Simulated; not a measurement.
# O_F (−1) in a 64-atom cell of VO2F (Cc), part 2 of 2

How does the lattice of VO2F (Cc) respond to O_F at charge −1, and which states lie at the filling edge? The model is a cell of 64 host atoms with 1 F taken out and 1 O put in.

Plane-wave PAW DFT, PBEsol; relaxation and single points of a defect supercell at fixed charge in a uniform background.

So far: Set-up; Relaxation, PBEsol.

### Step 3. Levels and charges at this geometry

Level of this step: plane-wave PAW DFT, PBEsol; single point of a charged defect supercell on the structure relaxed with PBEsol.

The relaxed structure is kept and the sampling changed to a 2×2×2 shifted mesh. This run also reports how far each state near the gap is spread.

The sampling is now a 2×2×2 shifted mesh.

The input, qm1.point/input.yaml:

```yaml
crystal:
  checkpoint: "../qm1.relax.run"
  host: checkpoint
total_charge: -1
basis:
  ecutwfc: 420
  xc_grid: 2
hamiltonian:
  xc: pbesol
kpoints:
  mp_grid: { grid: [2, 2, 2], shift: [0.5, 0.5, 0.5] }
scf:
  occupations: { method: fermi_dirac, width: 0.01 }
  max_iter: 100
output:
  forces: true
  eigenvalues: true
  charged_corrections:
    epsilon: [[5.36, 0.0, -1.05], [0.0, 4.78, 0.0], [-1.05, 0.0, 5.39]]
    static_epsilon: [[25.77, 0.0, -18.98], [0.0, 17.42, 0.0], [-18.98, 0.0, 27.15]]
    defect_position: [0.800796, 0.271766, 0.585877]
  eigenstates: { localisation: true }
  populations: true
  band_densities: [{ bands: [v1, v1] }, { bands: [c1, c1] }]
  write_density: true
  write_potential: true
  volumetric_format: npy
  elf: true
checkpoint:
  read: "../qm1.relax.run"
  write: "../qm1.point.run"
  compress: false
  write_wavefunctions: false
  write_every: 100000
```

The run is started by

```sh
$ dft run input.yaml --threads 4 --pin off --max-ram 7536MiB --backend cpu --events-out ev --progress --plain --runs-dir out
```

Numbers of over 12 decimals in the logs are rounded to 6 here.

Log:

```text
[...]
crystal.checkpoint: the structure is that of <dir>, a `relax` run, at its step 11: its result, under pbesol at a charge of -1 e; 64 atoms read, 0 with a starting moment; crystal.structure_sha256 for this input is
[...]
Crystal: 64 atoms, lattice volume = 803.695 Å³
Basis set: ecut = 420 eV, 15709 PW (Γ), exchange–correlation on 144×144×144 points (8 copies of the dense FFT grid, shifted against one another)
Bands: 320, of which v1, the nominal top of the filled ones, is band 256 counted from 1 (255 counted from 0)
Symmetry: 1 space group operations
[...]
k-points: 4 of 8 (time reversal used)
[...]
Stability of the state it starts from, as read at its close in the unpolarized treatment: not read negative (Ritz values of 1 − χ₀K, real part plus size of imaginary part, from 1.1 to 1.3, by its mixing steps under no symmetry)
[...]
iter 1 solved again at ethr=7.28e-7 eV; its pass at ethr=3.10e-3 eV (dr2=3.73e-3 eV) is discarded
[...]
SCF iter  10: F=-76703.908256 eV  HF=-76703.908256 eV  |F-HF|=1.34e-8  |Δ(HF+E_count)|=   9.91e-9  Δρ=2.17e-6  dr2=4.76e-8  ethr=1.95e-11  ⟨swp⟩=7.0  Hψ=6614  notcnv=0
SCF 1 converged in 10 iterations: F = -76703.908256 eV  dr2 = 4.76e-8
[...]
SCF converged after 10 iterations
Free energy (F): -76703.908256 eV
[...]
Internal energy: -76703.908256 eV  (E = F + TS)
E sigma→0 (E₀):  -76703.908256 eV
Fermi energy:    4.676063 eV
[...]
--- Forces (eV/Å), atoms counted from 1 ---
  atom   1  V     -0.09733634    -0.00645335     0.00892924
  atom   2  V     -0.10568260    -0.00108038     0.01479185
  [... 10 atoms left out ...]
  atom  13  O      0.05614342    -0.00107270     0.01155894
  [... 16 atoms left out ...]
  atom  30  O      0.06040060    -0.00101114    -0.02758710
  [... 2 atoms left out ...]
  atom  33  V     -0.12602202    -0.01237892     0.02241438
  [... 5 atoms left out ...]
  atom  39  F      0.02445532     0.00073036    -0.01324446
  [... 2 atoms left out ...]
  atom  42  V     -0.13748708    -0.00205056     0.02447033
  [... 2 atoms left out ...]
  atom  45  O      0.05108751    -0.00587846     0.00819812
  atom  46  O      0.04697041    -0.01016316    -0.02246443
  atom  47  F      0.02041083     0.00160061     0.00091345
  atom  48  O      0.04406858     0.00288534    -0.02032355
  [... 10 atoms left out ...]
  atom  59  O      0.06742701     0.00122473     0.00766528
  [... 5 atoms left out ...]
  max |Σ_I F_I| component: 1.81e-4 eV/Å
[...]
F Makov-Payne    = n/a  (the rows are of the electrons' constant alone; dft place-levels tells what screens the charge)
[...]
--- Band table (eV) ---
[...]
[... further k-points left out ...]
--- Löwdin populations: 64 sites ---
  site symbol       q [e]
     0      V     11.5978
     1      V     11.6001
  [... 10 atoms left out ...]
    12      O      6.3971
  [... 16 atoms left out ...]
    29      O      6.4982
  [... 2 atoms left out ...]
    32      V     11.6088
  [... 5 atoms left out ...]
    38      F      7.4653
  [... 2 atoms left out ...]
    41      V     11.6347
  [... 2 atoms left out ...]
    44      O      6.4513
    45      O      6.4527
    46      F      7.4665
    47      O      6.5414
  [... 10 atoms left out ...]
    58      O      6.4085
  [... 5 atoms left out ...]
  spilling = 0.003082 (of n_electrons = 512.000000)
--- Band densities, each state counted as filled ---
  window                                       electrons  max residual (eV)  cut levels
  bands: [v1, v1]                               2.000000             3.5e-9           0
  bands: [c1, c1]                               2.000000             4.1e-5           0
```

Run time: 1.9 min. Hardware: 4 threads of Arm Neoverse V1, shared host; peak memory 4.6 GiB; 7.3 min of CPU time.

The column dr2 measures how far the density is from self-consistency, as an energy; F and HF (Harris–Foulkes) agree once it is small.

Under PBEsol at a 2×2×2 shifted mesh the largest force component on this structure is 0.14 eV/Å, so it isn't at rest in these settings.

From eigenstates.tsv, first k-point; energies on the run's zero. The participation number counts the atoms that a state is spread over, of 64; bands count from 0.

```
spin  band  energy (eV)  occupation  participation  largest share on  share
both   250        3.437        2.00           30.3               O62   0.07
both   251        3.467        2.00           28.0               O37   0.08
both   252        3.492        2.00           22.1               O30   0.14
both   253        3.620        2.00           20.0               O20   0.11
both   254        3.670        2.00            9.4               O30   0.25
both   255        3.785        2.00            8.4               O48   0.25
both   256        5.459        0.00           13.9                V1   0.11
both   257        5.559        0.00           16.6               V49   0.10
both   258        5.574        0.00           12.4               V33   0.18
both   259        5.941        0.00           10.7               V17   0.18
both   260        6.166        0.00           20.8                V2   0.10
```

Under PBEsol at the first k-point of a 2×2×2 shifted mesh, the highest filled state is spread over 8 of 64 atoms, and the lowest empty one, 1.67 eV above it, is spread over 14 of 64 atoms.

Löwdin populations of the atoms near the centre, and their excess over far atoms of the same element, which can also hold differences between inequivalent host sites (the log counts sites from 0):

```
atom  distance from the centre (Å)  electrons  excess
 O48                          0.10      6.541   0.098
 V42                          1.69     11.635   0.033
 V33                          1.98     11.609   0.007
 O46                          2.60      6.453   0.009
 F47                          2.62      7.467   0.002
 O59                          2.63      6.408  -0.035
 F39                          2.64      7.465   0.000
 O30                          2.64      6.498   0.055
```

Smooth density of the highest filled band in the ac plane at fractional y = 0.272, through the centre, with atoms of O and F within 0.45 Å of it.

Ten steps, logarithmic in the rise over the least value, from '0' (0.00 Å⁻³) to '9' (0.44 Å⁻³), each cell a mean:
```
00000000000000000000000000000
00000000000000000000000000000
00000000000000000000000000000
00000000000000000000000000000
00000000000000000000000000000
00000000000000000000000000000
00000000000000000000000001100
01110000001000012100000033310
24310000034101255300012576410
56422102454103698210257997301
45431003321014896421478874102
23310001000023444301455221000
11100000000000022001220000000
00000000000000000000000000000
00000000000000000000000000000
00000000000000000000000000000
00000000000000000000001000000
00000000000000000000000000000
00000000000000000000000000000
00000000000000000000000000000
00000000000000000000000000000
00000000000000011000000000000
00000000000000011000000000000
00000000000000121000000000000
```
Columns run along a (10.5 Å), rows up along c (10.4 Å). Atoms in or near the plane, at fractional coordinates: O at (0.05, 0.06), F at (0.27, 0.34), F at (0.30, 0.09), O at (0.05, 0.56), F at (0.27, 0.84), F at (0.31, 0.59), O at (0.55, 0.05), F at (0.77, 0.33), F at (0.80, 0.08), O at (0.55, 0.55), F at (0.77, 0.84), O at (0.80, 0.57).

Smooth density of the lowest empty band in the ac plane at fractional y = 0.272, through the centre, with atoms of O and F within 0.45 Å of it.

Ten steps, logarithmic in the rise over the least value, from '0' (0.00 × 1e-3 Å⁻³) to '9' (9.20 × 1e-3 Å⁻³), each cell a mean:
```
23332136887410000000000000111
11110257775210000000000000000
00000246875210000000000000000
00000038973100000000001000000
00000137863100000000011000000
00001057763100000000000000000
00011367642000000000000000000
00012788543100000000000000000
23216886785100001100010011001
67424645996200133101111331013
76644434896310122111112210024
35555415777520021100000000123
23333136887510000000000000010
11110157875210000000000000000
00000236874210000000000000000
00000048973100000000001000000
00000148963100000000001000000
00011158853100000000000000000
00111478741000000000000000000
00113798533100000000000000000
23226986785100001000000000001
66326756996200012000001220013
76533434996310121000001110135
45554315776410121000000000124
```
Columns run along a (10.5 Å), rows up along c (10.4 Å). Atoms in or near the plane, at fractional coordinates: O at (0.05, 0.06), F at (0.27, 0.34), F at (0.30, 0.09), O at (0.05, 0.56), F at (0.27, 0.84), F at (0.31, 0.59), O at (0.55, 0.05), F at (0.77, 0.33), F at (0.80, 0.08), O at (0.55, 0.55), F at (0.77, 0.84), O at (0.80, 0.57).

Valence density in the ac plane at fractional y = 0.272, through the centre, with atoms of O and F within 0.45 Å of it. It is the smooth field of the valence electrons, not physical close to the nuclei.

Ten steps, logarithmic in the rise over the least value, from '_' (0 e/Å³) to '@' (11 e/Å³), each cell a mean:
```
--::..____....::::......::------::..____..::::::......::--
..____________..------::........__________..::----::......
____________::==****==::________________..--++**++--..____
__________..==##%%##==..________________--**%%%%**--..____
__________::++%%%%**--________________..==##@@##==..______
________..::==++==::..________________::==++**==::________
______....::::::........____________....::--::......______
__..::--::::....::====--..____....::::::::::::----::..____
--++**++==--::==**%%##==......--++++======--++****==::....
**%%%%**==----**@@@@##--..::==####**++====++##%%##++::..--
##%%##++--::==##%%%%++::..--**%%%%**==--==**%%%%**--..::==
****==::....--==++--::..::==**##**--::::--++**++--::..::==
--::..____....::::......::------::......::::--::::....::::
______________..::----::........________....::----::......
____________::==****==::________________..::++**++--..____
__________..==##%%##==..________________::++%%%%**--..____
__________::**%%%%**::________________..==##@@%%++::______
________..::==++==::..________________..==++**==::________
______....::::::........____________....::--::......______
__..::::::::::::--====--..____..::::::::::..::--==--::____
--==++==----::==##%%##==....::==++++==--::--++####++::....
**####**==----##@@@@##--..::++####**==----++%%@@%%++::..--
%%%%##++--::==##%%##==::..==**%%%%**--::--**%%@@**--..::++
##**==::....--++++--::..::==****++--....::==++++--....--++
```
Columns run along a (10.5 Å), rows up along c (10.4 Å). Atoms in or near the plane, at fractional coordinates: O at (0.05, 0.06), F at (0.27, 0.34), F at (0.30, 0.09), O at (0.05, 0.56), F at (0.27, 0.84), F at (0.31, 0.59), O at (0.55, 0.05), F at (0.77, 0.33), F at (0.80, 0.08), O at (0.55, 0.55), F at (0.77, 0.84), O at (0.80, 0.57).

From the caveats of place-levels on the PBEsol run of this state at a 2×2×2 shifted mesh, each cut to its opening words:

- charge −1: it parts from the run at its places by a charge that spreads by about 3.1 Å along one vector (1.5 Å or more is wide), by its potential at epsilon [[5.36, 0, [...]
- charge −1: its alignment with the host at atomic sites is doubtful: the mean over the far sites moves by -0.1678 eV from their farther parts to their nearer, more than [...]
- charge −1: its displacements don't fall off away from the defect: farther atoms stand 0.049 Å off the host's places

### Step 4. Results

| Quantity | Value |
| --- | --- |
| charge | −1 |
| total moment | none, the run has no spin polarisation |
| energy gained in the first finished relaxation of this state as set up | 2.36 eV, from the randomly displaced start |
| largest displacement from the ideal sites | 0.21 Å |
| neighbours of O48 | V 1.72, V 1.90, O 2.56, F 2.58, O 2.62, O 2.65, O 2.67, O 2.67, F 2.69 Å |
| move of O48 off its site | 0.10 Å |
| highest filled state at the first k-point | spread over 8 of 64 atoms |
| lowest empty state at the first k-point | 1.67 eV above it, spread over 14 of 64 atoms |

In words: At charge −1 the cell relaxes by 2.36 eV from its start (a figure that depends in part on that start) in its first finished relaxation; after the last one (PBEsol) atoms stand up to 0.21 Å from the ideal sites; at the first k-point the highest filled state is spread over 8 of 64 atoms and the lowest empty one lies 1.67 eV above it. place-levels (PBEsol) holds charge −1 at 0 μB, and puts (0/−1) at 0.09 eV above the valence top, with a gap of 1.58 eV. The energy fell by 2.359 eV from the randomly displaced start; against the sites as typed, V42 ends farthest off, by 0.21 Å, once the mean shift is taken out. Against a neutral run at the same places, place-levels reads the difference in charge as wide (3.10 Å where it is widest against the cell, wide from 1.47 Å); the carrier so read can be that of either run. What this leaves open: PBEsol makes the gap too small and tends to spread out bound carriers; force components of up to 0.14 eV/Å remain in a run at the final settings.

[Logs are printed without paths, hosts, clocks, repeated set-up lines and the standing remarks that a program may print on its own settings, such as how far it seeks lower states.]

[Hosts, paths, dates, database ids (printed as entryN), source tags and the programs' standing remarks are cut or masked in the printed files.]

[A defect's name tells the site on which it was built; relaxed atoms can leave that site.]

[For some hosts the program warned that the k-mesh of the response run may be too coarse for force constants and the static dielectric constant; such warnings are not shown here.]
